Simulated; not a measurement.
# Optical spectrum of MgS (Niningerite), level by level, part 2 of 2

Settings are changed, step by step, from a base run on MgS (Niningerite).

DFT, PBE, plane-wave PAW, default files, scalar-relativistic, independent-particle optical response without local fields.

So far, electronic dielectric constant ε∞, mean over x, y and z (by symmetry where fewer were run): step 2 (spectrum) 5.90.

In doubt: masses and optical values from hybrid runs of this build are listed as unsure, which bears on optical spectra.

## (6) Functional r2SCAN

The geometry of step 2 again, with the functional and the cutoff changed.

One rung up from the GGA: a meta-GGA.

This step: DFT, r2SCAN, plane-wave PAW, default files, scalar-relativistic, independent-particle optical response without local fields.

input.yaml reads:

```yaml
crystal:
  lattice:
    - [0.0, 2.60165, 2.60165]
    - [2.60165, 0.0, 2.60165]
    - [2.60165, 2.60165, 0.0]
  atoms:
    - { symbol: S, position: [0.5, 0.5, 0.5] }
    - { symbol: Mg, position: [0.0, 0.0, 0.0] }
kpoints:
  mp_grid: { grid: [7, 7, 7] }
scf:
  occupations: { method: fixed }
hamiltonian:
  xc: r2scan
  pseudopotentials: { kind: paw }
output:
  optics:
    e_range: [0, 20]
    de: 0.05
    sigma: 0.15
    nscf_kmesh: { grid: [10, 10, 10] }
    bands: { spectra_wanted_up_to: 20 }
```

Total energies of two functionals don't compare. The cutoff isn't typed and follows the default for these files.

On the command line:

```
dft run input.yaml --threads 4 --pin off --max-ram 8192MiB --backend cpu --events-out ev --progress --plain --runs-dir out
```

Numbers of over 12 decimals in the logs are rounded to 6 here.

What it wrote:

```text
[...]
Crystal: 2 atoms, lattice volume = 35.219 Å³
Basis set: ecut = 500 eV, 893 PW (Γ), exchange–correlation on 108×108×108 points (64 copies of the dense FFT grid, shifted against one another)
Bands: 12, of which v1, the nominal top of the filled ones, is band 8 counted from 1 (7 counted from 0)
[...]
k-points: 20 of 343
[...]
SCF 1 converged in 8 iterations: F = -2835.575662 eV  dr2 = 4.36e-13
[...]
SCF converged after 8 iterations
Free energy (F): -2835.575662 eV
[...]
Fermi energy:    6.159400 eV
[...]
(head of the table of spectra)
# eps_inf(xx yy zz) = 5.154831 5.154831 5.154831
# eps_inf_bands = all
# eps_inf_summed_bands(xx yy zz) = 5.131742 5.131742 5.131742
# eps_inf_completed(xx yy zz) = 5.154831 5.154831 5.154831
# k_sum = mesh_cells
# eps2_relative_error = 0.0008
# eps_inf_relative_error = 0.0037
# f_sum_n_eff(xx yy zz) = 8.801179 8.801179 8.801179 of n_electrons = 16.000000
# f_sum_n_eff_momentum_only(xx yy zz) = 8.825794 8.825794 8.825794
# n_bands = 27
# n_bands_set_by = photon_energy
# valid_up_to_ev = 30.482490
# evaluated_top_ev = 113.600000
# all_electron_strengths = true
# band_completion = completed
# lanczos_steps = 7
# wanted_up_to_ev = 20.000000
# change_inside_cells = 0.0003 (estimated)
```

Elapsed: 5 s, on 4 threads of Intel Xeon 6975P-C (Granite Rapids), shared host; peak memory 0.68 GiB.

Read-outs, printed or worked out from the files:

| Item | Value |
| --- | --- |
| electronic dielectric constant ε∞, mean over x, y and z (by symmetry where fewer were run) | 5.155 |
| absorption onset, first axis (α over 10⁴ cm⁻¹, or the direct gap if that lies higher) | 4.654 eV |
| main peak of Im epsilon, first axis | 6.796 eV |
| least direct gap on the mesh | 4.640 eV |
| spectra valid up to | 30.48 eV |
| program's estimate of the k-sum error in Im epsilon | 0.08 % |
| electrons in the f-sum | 8.801 |

The runs together. The Im ε by photon energy; read off at these points:

| photon energy (eV) | base run | functional r2SCAN |
| --- | --- | --- |
| 3.00 | 0 | 0 |
| 3.50 | 0.00315 | 0 |
| 4.00 | 0.514 | 0 |
| 4.50 | 1.51 | 0.0150 |
| 5.00 | 4.85 | 0.508 |
| 5.50 | 12.7 | 2.71 |
| 6.00 | 18.0 | 9.20 |
| 6.10 | 19.1 | 10.7 |
| 6.50 | 11.5 | 13.6 |
| 6.80 | 8.19 | 18.0 |
| 7.00 | 7.84 | 14.9 |
| 7.50 | 10.8 | 7.76 |
| 7.60 | 10.9 | 7.19 |
| 8.00 | 9.37 | 8.92 |
| 8.50 | 6.85 | 9.52 |
| 9.00 | 4.17 | 8.01 |
| 9.50 | 3.45 | 4.72 |
| 10.00 | 2.86 | 3.59 |
| 10.50 | 2.49 | 3.07 |
| 11.00 | 1.89 | 2.65 |
| 11.50 | 1.55 | 2.24 |
| 12.00 | 1.13 | 1.67 |
| 12.50 | 0.956 | 1.46 |
| 13.00 | 0.736 | 1.06 |
| 13.50 | 0.581 | 0.873 |
| 14.00 | 0.443 | 0.710 |
| 14.50 | 0.406 | 0.545 |
| 15.00 | 0.362 | 0.438 |
| 15.50 | 0.309 | 0.408 |
| 16.00 | 0.289 | 0.353 |
| 16.50 | 0.254 | 0.306 |
| 17.00 | 0.237 | 0.284 |
| 17.50 | 0.233 | 0.251 |
| 18.00 | 0.221 | 0.239 |
| 18.50 | 0.207 | 0.237 |
| 19.00 | 0.170 | 0.234 |
| 19.50 | 0.212 | 0.191 |
| 20.00 | 0.186 | 0.168 |

ε∞ goes from 5.90 to 5.15, the least direct gap goes from 3.72 to 4.64 eV, the onset goes from 3.74 to 4.65 eV and the main peak goes from 6.10 to 6.80 eV, at 1.5 times the base run's time.

## (7) Static response with local fields, r2SCAN

Perturbation theory gives the static response with local fields and the functional's kernel, and it needs no empty bands.

This step: DFT, r2SCAN, plane-wave PAW, default files, scalar-relativistic, static field response by perturbation theory with local fields.

input.yaml, the sections that differ from step 6:

```yaml
dielectric: {}
# crystal, kpoints, scf, hamiltonian: as in step 6
# output: removed
```

What it wrote:

```text
[...]
Crystal: 2 atoms, lattice volume = 35.219 Å³
Basis set: ecut = 500 eV, 893 PW (Γ), exchange–correlation on 108×108×108 points (64 copies of the dense FFT grid, shifted against one another)
Bands: 12, of which v1, the nominal top of the filled ones, is band 8 counted from 1 (7 counted from 0)
[...]
k-points: 40 of 343 (irreducible under 8 space group operations, time reversal used)
[...]
SCF 1 converged in 7 iterations: F = -2835.575662 eV  dr2 = 7.76e-11
[...]
DFPT response loops at Γ: preconditioner auto → none (the input reference at scf.mixing.eps_inf says where Resta's filter doesn't serve); β = 0.50; Broyden in place of MSR1
[...]
Bands: 9, of which v1, the nominal top of the filled ones, is band 8 counted from 1 (7 counted from 0)
k-points: 60 of 512 (irreducible under 12 space group operations)
[...]
SCF 1 converged in 3 iterations: F = -2835.574257 eV  dr2 = 1.02e-8
[...]
SCF converged after 7 iterations
Free energy (F): -2835.575662 eV
[...]
Fermi energy:    6.159407 eV
[...]
ε∞ (high-frequency dielectric tensor):
[...]
solved inside a basis spanned on kpoints, on 8×8×8 k-points, its susceptibility summed on 12×12×12: ε∞ is read to err by 1.3e-2, Z* by 1.1e-2 e (field_mesh: kpoints solves on kpoints); Z* is corrected for what the basis lacks
```

Elapsed: 11 s, on 4 threads; peak memory 0.69 GiB; 39 s of CPU time.

Read-outs, printed or worked out from the files:

* electronic dielectric constant ε∞, mean over x, y and z (by symmetry where fewer were run): 4.898

ε∞ with local fields:

```
4.90 0.00 0.00
0.00 4.90 0.00
0.00 0.00 4.90
```

Diagonal elements. Born, by row:

```
atom  Z*xx (e)  Z*yy (e)  Z*zz (e)
  S1    -2.306    -2.306    -2.306
 Mg2     2.306     2.306     2.306
```

The ε∞ with local fields is isotropic, 4.90.

## (8) Runs side by side

Missteps, static runs and runs along another axis are left out of this table.

Times are for 4 threads of Intel Xeon 6975P-C (Granite Rapids), shared host. Results by setting:

```csv
no.,run,"electronic dielectric constant ε∞, mean over x, y and z (by symmetry where fewer were run)",least direct gap on the mesh (eV),time,memory (GiB)
1,spectrum,5.899,3.722,3.2 s,0.60
2,"base functional on a coarse mesh, 7×7×7 (k not converged)",5.954,3.721,0.82 s,0.31
3,hybrid HSE06 (k not converged),4.924,4.826,2.1 min,0.95
4,functional LDA,6.184,3.481,3.5 s,0.60
5,functional r2SCAN,5.155,4.640,5 s,0.68
```

## (9) Results

| Property | Result |
| --- | --- |
| electronic dielectric constant ε∞, mean over x, y and z (by symmetry where fewer were run) (independent particles) | 5.90 |
| absorption onset, first axis (α over 10⁴ cm⁻¹, or the direct gap if that lies higher) | 3.74 eV |
| main peak of Im epsilon, first axis | 6.10 eV |
| photocurrent from vertical transitions in a film 500 nm thick on a perfect mirror (two passes), AM1.5G, no front reflection, all carriers collected | 0.125 mA/cm² |
| electronic dielectric constant ε∞, mean over x, y and z (by symmetry where fewer were run) (static response with local fields, r2SCAN) | 4.90 |

In words: ε∞ moves most in “hybrid HSE06, against base functional on a coarse mesh, 7×7×7” (-17 %), “functional r2SCAN” (-13 %) and “functional LDA” (+5 %). Absorption passes 10⁴ cm⁻¹ from the direct gap on, 3.72 eV, in the ultraviolet, so the visible is passed. Across the runs of step 8 the electronic dielectric constant ε∞, mean over x, y and z (by symmetry where fewer were run) runs from 4.92 (hybrid HSE06 (k not converged)) to 6.18 (functional LDA), while the wall time spans a factor of 157. In the base spectrum excitons and phonon-assisted transitions are missing, and so are local fields; PBE gaps are as a rule too small, which pulls the onset down and ε∞ up. In the base run ε includes the program's bounded estimate of what the bands above those summed add.

[Logs are printed without paths, hosts, clocks, repeated set-up lines and the standing remarks that a program may print on its own settings, such as how far it seeks lower states.]

[Hosts, paths, dates, database ids (printed as entryN), source tags and the programs' standing remarks are cut or masked in the printed files.]
